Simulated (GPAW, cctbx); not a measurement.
# How far are the atoms of CaF2 from free atoms?

Aim: compute the bonding part of the density of CaF2, find which reflections carry it, and see how it biases an ordinary refinement.

**Measured cell.** a = 5.45843 Å, by powder XRD (“Mineralogical Characteristics and Luminescent Properties of Natural Fluorite with Three Different Colors”, 2022, pmc:8949251).

The structure was built from the fluorite structure type, with a starting volume within about 10 % of a database entry's, and then relaxed; it need not be the stable form. All numbers below are calculated, apart from the measured values cited.

**1. Find the equilibrium geometry**

The density hangs on the geometry, so cell and atoms are relaxed first, with the symmetry held. The cutoff is set higher than for the density because stress converges slowly with plane waves.

Settings: GPAW 26.7.0, PBE, 900 eV, 5×5×5 k-points, Fermi–Dirac width 0.05 eV, BFGS to 0.03 eV/Å.

```text
cell
1.0
     0.000000000    2.801372729    2.801372729
     2.801372729    0.000000000    2.801372729
     2.801372729    2.801372729    0.000000000
Ca F
1 2
Direct
0.000000000 0.000000000 0.000000000
0.250000000 0.250000000 0.250000000
0.750000000 0.750000000 0.750000000
```

```console
$ OMP_NUM_THREADS=1 mpirun -n 4 gpaw python run.py > gpaw.log
```

```text
BFGS:    0      -17.421811        0.413773
BFGS:    1      -17.426805        0.377899
BFGS:    2      -17.435938        0.033110
BFGS:    3      -17.438813        0.002091
cell  3.8792 3.8792 3.8792  60.00 60.00 60.00
volume 41.277 A^3, largest force 0.000 eV/A, largest stress 0.02 GPa
```

After 3 steps the volume has changed by -6.1 % and the energy by -0.017 eV; the largest stress left is 0.02 GPa. It took 13 s on 4 cores of Arm Neoverse V2 (shared host), peak memory 0.71 GiB.

Relaxed structure: Fm-3m (no. 225), a = 5.4860 Å, b = 5.4860 Å, c = 5.4860 Å, α = 90.00°, β = 90.00°, γ = 90.00°.

```
atom  mult.    x    y    z
 Ca1      4    0    0    0
  F1      8  1/4  3/4  3/4
```

The relaxed a is +0.5 % from the measured value; the calculation has no thermal expansion or zero-point motion.

**2. Density and charge transfer**

X-rays see the whole electron density, so the PAW density is rebuilt with its core regions. Subtracting spherical free atoms from the same code cancels the cores and leaves the deformation density Δρ, the part due to bonding.

Settings: PBE, 550 eV, 6×6×6 k-points, Fermi–Dirac width 0.05 eV; primitive cell of 3 atoms.

```console
$ OMP_NUM_THREADS=1 mpirun -n 4 gpaw python run.py > gpaw.log
```

```text
|iter:   1|       0s |  -18.014417 | -0.02 |       |
|iter:   2|       1s |  -17.803373 | -1.63 | -1.12 |
|iter:   3|       1s |  -17.201938 | -0.36 | -1.17 |
...
|iter:   7|       1s |  -17.255568c| -5.49 | -3.29 |
|iter:   8|       1s |  -17.255568c| -6.51 | -4.26c|
|iter:   9|       2s |  -17.255568c| -7.84c| -4.90c|
```

```text
grid (42, 42, 42)  electrons 38.000  moved by bonding 0.688 e
deformation density beyond 0.5 A of the nuclei: max 0.165, min -0.056 e/A^3
atom        x       y       z   Voronoi charge  moment
Ca1    0.0000  0.0000  0.0000      0.158       0.00
F 2    0.2500  0.2500  0.2500     -0.079       0.00
F 3    0.7500  0.7500  0.7500     -0.079       0.00
mean inner potential of superposed free atoms 15.185 V
total magnetic moment 0.000 muB
```

Deformation density in a plane through the shortest contact of the Ca atom at the origin, in 0.01 e/Å³ (clipped at ±99); x from -1.6 to 4.0 Å, y from 2.4 down to -2.4 Å:

```text
  7   9   .   .   9   0  -3  -3  -3  -3  -3  -3   0   7   .   .
  6  10   .   .   8   0  -3  -4  -3  -3  -3  -3  -1   6   .   .
  1   6  14  12   4  -2  -4  -4  -4  -3  -3  -3  -2   2   8  11
 -2   0   2   2   0  -3  -4  -4  -4  -3  -2  -2  -2  -2   0   1
  0  -2  -2   0   2   0  -3  -4  -2   1   4   4   3  -1  -3  -3
  5  -1  -1   5   .  -2   2  -2   1   8   7   .  12   2  -2  -3
  9   1   1   2   .   .   5   0   4  15   .   .   7   3  -2  -3
  5  -1  -1   4   .   2   3  -1   1   8   8   .  14   3  -2  -4
  0  -3  -4  -2   1   1  -1  -2  -2   1   5   7   5  -1  -3  -4
 -3  -4  -5  -4  -2   1   2   1  -1  -2  -1   0   0  -2  -3  -4
 -4  -4  -4  -3   0   6  14  11   4  -1  -2  -1   4   4   1  -3
 -3  -3  -3  -2   2  13   .   .  15   4  -1   4   .   .   1   1
 -3  -3  -3  -2   2  11   .   .  16   4   0   4   .   .   1   1
```

Atoms in or within 0.15 Å of the plane: Ca (3.2, -2.2), Ca (0.0, 0.0), F (2.4, 0.0), F (-0.8, 2.2), F (4.0, 2.2), F (0.8, -2.2) Å. Dots mark points within about 0.45 Å of a nucleus; large values next to them are atomic features.

F gains most (-0.08 e) and Ca loses most (+0.16 e), as electronegativity suggests. Such charges fall far short of formal ones, since overlapping free atoms already put density on their neighbours. Along the shortest contact from the Ca atom at the map's origin, Ca–F at 2.38 Å, Δρ is +0.01 e/Å³ at the midpoint and highest, +0.16, 1.82 Å from Ca (points within 0.5 Å of a nucleus left out): little piles up between the atoms, as in an ionic contact (the run has a band gap). At the midpoints of other shortest contacts it is -0.02 (F–F, 2.74 Å) e/Å³. Point values carry grid noise of about 0.01 e/Å³. The run needed 9 iterations, 4.7 s.

**3. Structure factors**

The Fourier components of Δρ, added to those of the free atoms, give the static X-ray structure factors; the Mott–Bethe relation turns them into the Fourier components V of the potential that fast electrons feel.

```text
static structure factors of the conventional cell: F in electrons, V (Mott-Bethe) in volts
   h  k  l      d  |F| table  |F| free   |F| DFT   change   |V| free  |V| DFT  change %
   1  1  1  3.1673    61.969    62.022    62.620    0.597     5.007    4.840     -3.3
   0  2  0  2.7430     3.054     3.436     1.432   -2.005     0.953    1.372     43.9
   0  2  2  1.9396    96.809    96.535    97.830    1.295     5.793    5.657     -2.3
   1  3  1  1.6541    46.611    46.646    46.643   -0.002     2.533    2.534      0.0
   2  2  2  1.5837     6.775     6.983     6.698   -0.285     0.071    0.091     28.0
   0  4  0  1.3715    74.540    74.538    74.430   -0.108     4.045    4.051      0.1
   1  3  3  1.2586    38.775    38.843    38.872    0.030     1.810    1.809     -0.1
   0  4  2  1.2267     8.653     8.705     8.678   -0.027     0.029    0.028     -3.9
   2  4  2  1.1198    62.125    62.253    62.105   -0.149     3.124    3.129      0.2
   3  3  3  1.0558    34.314    34.358    34.169   -0.190     1.412    1.418      0.4
   1  5  1  1.0558    34.314    34.358    34.271   -0.087     1.412    1.415      0.2
   0  4  4  0.9698    54.596    54.730    54.612   -0.117     2.540    2.543      0.1
   1  5  3  0.9273    31.559    31.550    31.455   -0.095     1.157    1.159      0.2
   2  4  4  0.9143    10.679    10.535    10.498   -0.037     0.059    0.058     -1.5
```

The largest X-ray change is -2.00 e on 020, 58.4 % of |F|. For electrons V goes as (Z − F)/g², and among components above 0.1 V the largest relative change is this: |V| of 020 moves by +43.9 % (0.95 to 1.37 V) against -58.4 % in |F|. The last three rows change by 0.12 e or less, against 2.00 e at the top: the effect is concentrated at low angle. The tabulated Hartree–Fock atoms differ from the free DFT atoms by up to 0.38 e, so the choice of reference atom matters too.

**4. Which functional?**

The same geometry is run with other functionals, to see whether the bonding signal is larger than the spread between approximations. Free atoms are LDA for LDA and PBE otherwise, meta-GGAs and hybrids keep PBE cores; hybrids take a coarser mesh, so PBE is repeated on it.

| run | ΔF 020 (e) | ΔF 022 (e) | ΔF 111 (e) | q(F) (e) | moved (e) | time |
| --- | --- | --- | --- | --- | --- | --- |
| PBE | -2.005 | +1.295 | +0.597 | -0.079 | 0.688 | 4.7 s |
| LDA | -1.861 | +1.159 | +0.551 | -0.076 | 0.638 | 4.3 s |
| RPBE | -2.089 | +1.402 | +0.624 | -0.082 | 0.731 | 4.5 s |
| r2SCAN | -2.192 | +1.397 | +0.537 | -0.093 | 0.738 | 27 s |
| HSE06 4×4×4 | -2.246 | +1.383 | +0.540 | -0.100 | 0.744 | 10 min |
| PBE 4×4×4 | -2.005 | +1.295 | +0.597 | -0.079 | 0.688 | 4.3 s |
| PBE 300 eV | -1.713 | +0.843 | +0.592 | -0.080 | 0.963 | 3.7 s |
| PBE 750 eV | -2.009 | +1.299 | +0.597 | -0.080 | 0.690 | 5.7 s |
| PBE 3×3×3 | -2.006 | +1.295 | +0.598 | -0.079 | 0.688 | 3.8 s |
| PBE 150 eV (unsound) | +2.500 | -4.938 | +0.666 | +0.004 | 3.049 | 3.3 s |

At the base's settings ΔF(020) spans -2.192 to -1.861 e, a spread of 17 % of the PBE value; over the three listed reflections the spread is at most 19 %, so sign and size hold across the functionals. Like for like on the coarse mesh, ΔF(020) goes from -2.005 e (PBE) to -2.246 e (HSE06), at 146 times the time; the mesh alone moves PBE by 0.000 e. The run marked unsound (cutoff far too low) misses ΔF(020) by 4.505 e. The hybrid runs use crystal symmetry and a single coarse mesh, with no separate check of either. Times are from shared hosts.

**5. What a spherical-atom refinement makes of it**

Routine crystallography fits spherical atoms. To see the bias, intensities are simulated from tabulated atoms plus the DFT change ΔF, so that bonding alone can misfit (2732 reflections of the full sphere, merged to the counts below, to 0.4 Å, 1.5 % proportional noise plus counting noise, assumed isotropic U as listed, Δρ smeared by the mean U) and refined with cctbx over different ranges.

| range | data | R1 | GooF | U Ca1 (true 0.0094) | U F1 (true 0.0118) | largest shift (Å) | Δρ max, min (e/Å³) |
| --- | --- | --- | --- | --- | --- | --- | --- |
| all data | 98 | 0.0060 | 3.69 | 0.0094 | 0.0117 | 0.0000 | 0.15, -0.11 |
| low resolution, d > 0.84 | 16 | 0.0106 | 8.96 | 0.0098 | 0.0115 | 0.0000 | 0.10, -0.08 |
| high order, d < 0.75 | 76 | 0.0037 | 1.08 | 0.0094 | 0.0117 | 0.0000 | 0.05, -0.05 |
| occupancies free, d > 0.7 | 25 | 0.0066 | 3.25 | 0.0094 | 0.0130 | 0.0000 | 0.08, -0.07 |

With all data GooF is 3.69, so the misfit of spherical atoms stands above the noise; the top residual peak lies 0.00 Å from F and 2.38 Å from Ca, on the atom. No U is off by more than 3 s.u. at low resolution. Symmetry fixes every coordinate, so the shifts are zero by construction. With Ca1 held at 1 and the scale free, the other occupancies refine to F1 1.029(0.004), on sites that are all full: they absorb part of the misfit, and only ratios to the fixed site mean anything.

**6. Answer**

Bonding moves 0.69 e in the primitive cell of CaF2 and changes the structure factors of the conventional cell in the table above by at most 2.00 e (020, 58.4 %). The shortest bond, Ca–F, has Δρ = +0.01 e/Å³ at its midpoint, which with the charge transfer marks a mainly ionic contact. At the base's settings ΔF(020) spans -2.192 to -1.861 e, a spread of 17 % of the PBE value; over the three listed reflections the spread is at most 19 %, so sign and size hold across the functionals. With all data GooF is 3.69, so the misfit of spherical atoms stands above the noise. Limits: static density, frozen cores, no spin–orbit coupling.

[Outputs are excerpts: Python notices, other lines and further rows are left out; steps that failed or that the build refused (PBEsol, TPSS) are not shown.]

[Logs are printed without paths, hosts, clocks, repeated set-up lines and the standing remarks that a program may print on its own settings, such as how far it seeks lower states.]
